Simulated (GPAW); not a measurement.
## Near-edge structure at the O K edge of Hg2MoO4 (C2/c)

What does one-electron theory with a core hole give for the O K edge of Hg2MoO4 (C2/c)?

Calculated with GPAW 26.7.0; X-ray absorption from dipole matrix elements to empty bands, plane-wave PAW LDA, without spin-orbit coupling.

### Step 1. The starting structure

Symmetry: C2/c, No. 15, monoclinic system. The conventional cell has a = 8.792 Å, b = 11.746 Å, c = 4.928 Å, α = 90.00°, β = 115.01°, γ = 90.00°. Nearest to Hg lie 3 O at 2.17 to 2.61 Å and 1 Hg at 2.57 Å. Mo has 4 O at 1.74 to 1.90 Å nearest. O has 1 Mo at 1.74 Å and 2 Hg at 2.57 to 2.61 Å nearest. Nearest to O lie 1 Mo at 1.90 Å and 1 Hg at 2.17 Å. Farther neighbours and most contacts between anions are not listed.

### Step 2. Ground state of the crystal

The ground state comes first: it tells whether the system has a gap, which decides how the excited electron is treated.

Input file scf.py:

```python
import numpy as np
from ase import Atoms
from ase.parallel import parprint, paropen
from gpaw import GPAW, PW, FermiDirac, Mixer, MixerDif, setup_paths
from gpaw.test import gen
setup_paths.insert(0, '.')
gen('O', name='nch1s', xcname='LDA', corehole=(1, 0, 0), write_xml=True)
from gpaw.mpi import world
world.barrier()

atoms = Atoms('Hg4Mo2O8',
    cell=[[4.39588908, -5.87292667, 0],
     [4.39588908, 5.87292667, 0],
     [-2.08348748, 0, 4.46607837]],
    scaled_positions=[[0.2488722, 0.46673166, 0.51941088],
     [0.53326834, 0.7511278, 0.98058912],
     [0.7511278, 0.53326834, 0.48058912],
     [0.46673166, 0.2488722, 0.01941088],
     [0.10068584, 0.89931416, 0.25],
     [0.89931416, 0.10068584, 0.75],
     [0.0523313, 0.66700393, 0.30234592],
     [0.18285965, 0.08617362, 0.64316242],
     [0.08617362, 0.18285965, 0.14316242],
     [0.9476687, 0.33299607, 0.69765408],
     [0.91382638, 0.81714035, 0.85683758],
     [0.81714035, 0.91382638, 0.35683758],
     [0.66700393, 0.0523313, 0.80234592],
     [0.33299607, 0.9476687, 0.19765408]],
    pbc=True)
atoms.calc = calc = GPAW(legacy_gpaw=True, mode=PW(500, force_complex_dtype=True), xc='LDA', setups={6: 'nch1s'},
    kpts={'size': (2, 2, 3), 'gamma': True}, occupations=FermiDirac(0.05),
    charge=0, mixer=Mixer(0.1, 5, 50), maxiter=150,
    convergence={'density': 0.0001, 'eigenstates': 1e-6}, txt='scf.txt')
energy = atoms.get_potential_energy() + calc.get_reference_energy()
ef = calc.get_fermi_level()
out = dict(energy=energy, fermi=ef, forces=atoms.get_forces().tolist())
parprint(f'all-electron energy {energy:.4f} eV, Fermi level {ef:.4f} eV')
ev = np.array([[calc.get_eigenvalues(k, s) for k in range(len(calc.get_ibz_k_points()))] for s in range(calc.get_number_of_spins())])
out['homo'], out['lumo'], out['counts'] = ev[ev < ef].max(), ev[ev > ef].min(), sorted(set((ev < ef).sum((0, 2)).tolist()))
out['filled'] = (ev[:, 0] < ef).sum(1).tolist()
import json
with paropen('out.json', 'w') as f:
    json.dump(out, f)
```

Run with:

```bash
> OMP_NUM_THREADS=1 mpirun -n 4 gpaw python scf.py
```

Numbers of over 12 decimals in the logs are rounded to 6 here.

Output:

```text
Input parameters:
  convergence: {density: 0.0001,
                eigenstates: 1e-06}
  kpts: {gamma: True,
         size: (2, 2, 3)}
  maxiter: 150
  mixer: {backend: pulay,
          beta: 0.1,
          method: separate,
          nmaxold: 5,
          weight: 50}
  mode: {ecut: 500.0,
         force_complex_dtype: True,
         name: pw}
  occupations: {fixmagmom: False,
                name: fermi-dirac,
                width: 0.05}
  setups: {6: nch1s}

Initialize ...

[... PAW data sets ...]

Reference energy: -2367722.734940  # eV

Spin-paired calculation

[... convergence settings ...]
Symmetries present (total): 1
  [... symmetry matrices ...]

12 k-points: 2 x 2 x 3 Monkhorst-Pack grid + [1/4,1/4,0.000000]
8 k-points in the irreducible part of the Brillouin zone
       k-points in crystal coordinates                weights
   0:     0.00000000    0.00000000    0.00000000          1/12
   1:     0.00000000    0.00000000    0.33333333          2/12
   2:     0.00000000    0.50000000    0.00000000          1/12
   3:     0.00000000    0.50000000    0.33333333          2/12
   4:     0.50000000    0.00000000    0.00000000          1/12
   5:     0.50000000    0.00000000    0.33333333          2/12
   6:     0.50000000    0.50000000    0.00000000          1/12
   7:     0.50000000    0.50000000    0.33333333          2/12

Wave functions: Plane wave expansion
  Cutoff energy: 500.000 eV
  Number of coefficients (min, max): 5822, 5870
  Pulay-stress correction: 0.000000 eV/Ang^3 (de/decut=0.000000)
  Using FFTW library
  Wavefunction extrapolation:
    Improved wavefunction reuse through dual PAW basis

Occupation numbers: Fermi-Dirac:
  width: 0.0500  # eV

Eigensolver
   Davidson(niter=2)

Densities:
  Coarse grid: 40*40*27 grid
  Fine grid: 80*80*54 grid
  Total Charge: 0.000000

Density mixing:
  Method: separate
  Backend: pulay
  Linear mixing parameter: 0.1
  old densities: 5
  Width of damping distribution: 1.1
  Damping of long wavelength oscillations: 50

[... Hamiltonian set-up ...]
Number of atoms: 14
Number of atomic orbitals: 106
Number of bands in calculation: 93
Number of valence electrons: 148
Bands to converge: occupied

... initialized

Initializing position-dependent things.

Density initialized from atomic densities
Creating initial wave functions:
  93 bands from LCAO basis set

                    Hg
                        O
                Hg O   MoO
          O                O
            O Mo  O  Hg
             O
                 Hg

Atomic positions and initial magnetic moments

Positions:
   0 Hg     2.063529    1.279473    2.319730    ( 0.0000,  0.0000,  0.0000)
   1 Hg     3.603018    1.279473    4.379388    ( 0.0000,  0.0000,  0.0000)
   2 Hg     4.644762   -1.279473    2.146349    ( 0.0000,  0.0000,  0.0000)
   3 Hg     3.105273   -1.279473    0.086691    ( 0.0000,  0.0000,  0.0000)
   4 Mo     3.875017    4.690286    1.116520    ( 0.0000,  0.0000,  0.0000)
   5 Mo     2.833273   -4.690286    3.349559    ( 0.0000,  0.0000,  0.0000)
   6 O      2.532184    3.609927    1.350301    ( 0.0000,  0.0000,  0.0000)
[...]
11 O      6.865671    0.567830    1.593665    ( 0.0000,  0.0000,  0.0000)
  12 O      1.490440   -3.609927    3.583340    ( 0.0000,  0.0000,  0.0000)
  13 O      5.217850    3.609927    0.882739    ( 0.0000,  0.0000,  0.0000)

Unit cell:
           periodic     x           y           z      points  spacing
  1. axis:    yes    4.395889   -5.872927    0.000000    40     0.1648
  2. axis:    yes    4.395889    5.872927    0.000000    40     0.1648
  3. axis:    yes   -2.083487    0.000000    4.466078    27     0.1654

  Lengths:   7.335878   7.335878   4.928162
  Angles:  104.675134 104.675134 106.370248

Effective grid spacing dv^(1/3) = 0.1748

iter:   1  -115.272101
iter:   2  -102.780926   -0.77  -1.04
iter:   3   -95.294603   -0.51  -1.17
iter:   4   -95.779550   -1.63  -1.49
iter:   5   -94.855210   -1.73  -1.45
iter:   6   -94.493575   -1.55  -1.66
iter:   7   -94.305354   -2.68  -2.10
iter:   8   -94.281848   -2.95  -2.37
iter:   9   -94.275814c  -3.51  -2.68
iter:  10   -94.272003c  -3.77  -2.82
iter:  11   -94.271791c  -4.76  -3.22
iter:  12   -94.271663c  -5.02  -3.31
iter:  13   -94.271678c  -5.63  -3.49
iter:  14   -94.271753c  -5.88  -3.52
iter:  15   -94.271663c  -6.43c -3.47
iter:  16   -94.271670c  -5.82  -3.51
iter:  17   -94.271646c  -6.03c -3.57
iter:  18   -94.271579c  -5.52  -3.63
iter:  19   -94.271578c  -6.39c -4.25c

Converged after 19 iterations.

Dipole moment: (0.000000, -0.000000, -0.000000) |e|*Ang

Energy contributions relative to reference atoms: (reference = -2367722.734940)

Kinetic:        +92.261824
Potential:      -94.168664
External:        +0.000000
XC:             -82.065314
Entropy (-ST):   -0.000000
Local:          -10.299424
SIC:             +0.000000
--------------------------
Free energy:    -94.271578
Extrapolated:   -94.271578

Showing only first 2 kpts
 Kpt  Band  Eigenvalues  Occupancy
  0    72      2.58562    2.00000
  0    73      2.72188    2.00000
  0    74      6.01946    0.00000
  0    75      6.06000    0.00000

  1    72      2.61640    2.00000
  1    73      3.07078    2.00000
  1    74      5.76721    0.00000
  1    75      5.89719    0.00000

Fermi level: 4.33193

Gap: 2.055 eV
Transition (v -> c):
  (s=0, k=6, n=73, [0.50, 0.50, 0.00]) -> (s=0, k=5, n=74, [0.50, 0.00, 0.33])
Direct/indirect transitions are different
Direct gap: 2.178 eV
Transition at: (s=0, k=3, n=73, [0.00, 0.50, 0.33])

Forces in eV/Ang:
  0 Hg   -0.19686   -0.00273   -0.08545
  1 Hg    0.19686   -0.00272    0.08544
  2 Hg    0.19686    0.00273    0.08545
  3 Hg   -0.19686    0.00272   -0.08544
  4 Mo    0.00000   -0.31023   -0.00001
  5 Mo   -0.00000    0.31023    0.00001
  6 O     0.51742    0.44663   -0.02835
[...]
11 O     0.03839    0.03747    0.24700
 12 O     0.51741   -0.44663   -0.02785
 13 O    -0.51741    0.44663    0.02785
Scalar-relativistic atomic LDA calculation for O (Oxygen, Z=8)
Core hole in 1s state (1s occupation: 2.0)
300 radial gridpoints.
|------------------------------------------------|
|------------------------------------------------|
[... the atom generator's iteration count ...]

Energy contributions:
-------------------------
Kinetic:      +74.266897
XC:            -7.772280
Potential:   -141.018865
-------------------------
Total:        -74.524248

state      eigenvalue         ekin         rmax
-----------------------------------------------
1s^2.0 :   -18.772897    28.821965        0.130
2s^2.0 :    -0.872866     3.204810        0.874
2p^4.0 :    -0.337925     2.553337        0.813
-----------------------------------------------
(units: Bohr and Hartree)

Generating PAW setup
Kinetic energy of the core from tauc = 57.689706
Cutoffs:
rc(s)=1.300
rc(p)=1.130
rc(d)=1.170
rc(vbar)=1.300
rc(comp)=1.260
rc(nct)=1.300

Kinetic energy of the core states: 57.643930
Charge: 0.0
Core electrons: 2.0
Valence electrons: 6.0
Pseudo-core charge: 0.000776
Shape function alpha=6.299
Pseudo-electron charge 5.666261
state    eigenvalue         norm
--------------------------------
2s(2) :    -0.872866     1.079797
*s    :     0.127134
2p(4) :    -0.337925     0.876472
*p    :     0.662075
*d    :     0.000000
--------------------------------

Diagonalizing with gridspacing h=0.050

state   all-electron     PAW
-------------------------------
2s:      -0.872866    -0.873954
2p:      -0.337925    -0.341740
*d:                    0.050276
*f:                    0.077289
-------------------------------
all-electron energy -2367817.0065 eV, Fermi level 4.3319 eV
```

The job ended after 39 s (4 MPI ranks of Intel Xeon Platinum 8488C (Sapphire Rapids), shared host; peak memory 0.32 GiB; 2.5 min of CPU time).

The mesh shows a gap of 2.06 eV, so the hole is first treated in a charged cell, without the excited electron.

### Step 3. Cell without a hole, the energy reference

The photon energy needs a difference of total energies, so the cell and mesh of the coming hole run are first run without a hole.

This run holds the same structure in another cell (a 7.336 → 4.928 Å, c 4.928 → 7.336 Å, α 104.7 → 106.4°, γ 106.4 → 104.7°).

Input file scf.py:

```python
import numpy as np
from ase import Atoms
from ase.parallel import parprint, paropen
from gpaw import GPAW, PW, FermiDirac, Mixer, MixerDif, setup_paths
from gpaw.test import gen
setup_paths.insert(0, '.')
gen('O', name='nch1s', xcname='LDA', corehole=(1, 0, 0), write_xml=True)
from gpaw.mpi import world
world.barrier()

atoms = Atoms('Hg4Mo2O8',
    cell=[[-2.08348748, 0, 4.46607837],
     [4.39588908, -5.87292667, 0],
     [4.39588908, 5.87292667, 0]],
    scaled_positions=[[0.51941088, 0.2488722, 0.46673166],
     [0.98058912, 0.53326834, 0.7511278],
     [0.48058912, 0.7511278, 0.53326834],
     [0.01941088, 0.46673166, 0.2488722],
     [0.25, 0.10068584, 0.89931416],
     [0.75, 0.89931416, 0.10068584],
     [0.30234592, 0.0523313, 0.66700393],
     [0.64316242, 0.18285965, 0.08617362],
     [0.14316242, 0.08617362, 0.18285965],
     [0.69765408, 0.9476687, 0.33299607],
     [0.85683758, 0.91382638, 0.81714035],
     [0.35683758, 0.81714035, 0.91382638],
     [0.80234592, 0.66700393, 0.0523313],
     [0.19765408, 0.33299607, 0.9476687]],
    pbc=True)
atoms.calc = calc = GPAW(legacy_gpaw=True, mode=PW(500, force_complex_dtype=True), xc='LDA', setups={6: 'nch1s'},
    kpts={'size': (3, 2, 2), 'gamma': True}, occupations=FermiDirac(0.02),
    charge=0, mixer=Mixer(0.1, 5, 50), maxiter=150,
    convergence={'density': 0.0001, 'eigenstates': 1e-6}, txt='scf.txt')
energy = atoms.get_potential_energy() + calc.get_reference_energy()
ef = calc.get_fermi_level()
out = dict(energy=energy, fermi=ef, forces=atoms.get_forces().tolist())
parprint(f'all-electron energy {energy:.4f} eV, Fermi level {ef:.4f} eV')
ev = np.array([[calc.get_eigenvalues(k, s) for k in range(len(calc.get_ibz_k_points()))] for s in range(calc.get_number_of_spins())])
out['homo'], out['lumo'], out['counts'] = ev[ev < ef].max(), ev[ev > ef].min(), sorted(set((ev < ef).sum((0, 2)).tolist()))
out['filled'] = (ev[:, 0] < ef).sum(1).tolist()
import json
with paropen('out.json', 'w') as f:
    json.dump(out, f)
```

Output:

```text
Input parameters:
  convergence: {density: 0.0001,
                eigenstates: 1e-06}
  kpts: {gamma: True,
         size: (3, 2, 2)}
  maxiter: 150
  mixer: {backend: pulay,
          beta: 0.1,
          method: separate,
          nmaxold: 5,
          weight: 50}
  mode: {ecut: 500.0,
         force_complex_dtype: True,
         name: pw}
  occupations: {fixmagmom: False,
                name: fermi-dirac,
[...]
2s(2) :    -0.872866     1.079797
*s    :     0.127134
2p(4) :    -0.337925     0.876472
*p    :     0.662075
*d    :     0.000000
--------------------------------

Diagonalizing with gridspacing h=0.050

state   all-electron     PAW
-------------------------------
2s:      -0.872866    -0.873954
2p:      -0.337925    -0.341740
*d:                    0.050276
*f:                    0.077289
-------------------------------
all-electron energy -2367817.0065 eV, Fermi level 4.6304 eV
[key lines of the parts left out:]
Converged after 19 iterations.
Dipole moment: (0.000000, -0.000000, -0.000000) |e|*Ang
Free energy:    -94.271578
Fermi level: 4.63038
```

It took 35 s on 4 MPI ranks; peak memory 0.35 GiB.

Reference energy: -2367817.007 eV with the cores included.

[end of part 1 of 3]

[Banner, clock and machine lines of the logs are left out without a mark of their own.]

[Logs are printed without paths, hosts, clocks, repeated set-up lines and the standing remarks that a program may print on its own settings, such as how far it seeks lower states.]

[Hosts, paths, dates, database ids (printed as entryN), source tags and the programs' standing remarks are cut or masked in the printed files.]

[Lists of maxima count a maximum above −3 eV only where it reaches 4 % of the highest in the window and stands out from its surroundings by 2 % of it (1.5 % where it reaches 55 %); shoulders and weaker maxima are passed over, and of the rest the first, up to two pre-edge ones and the few strongest are named.]
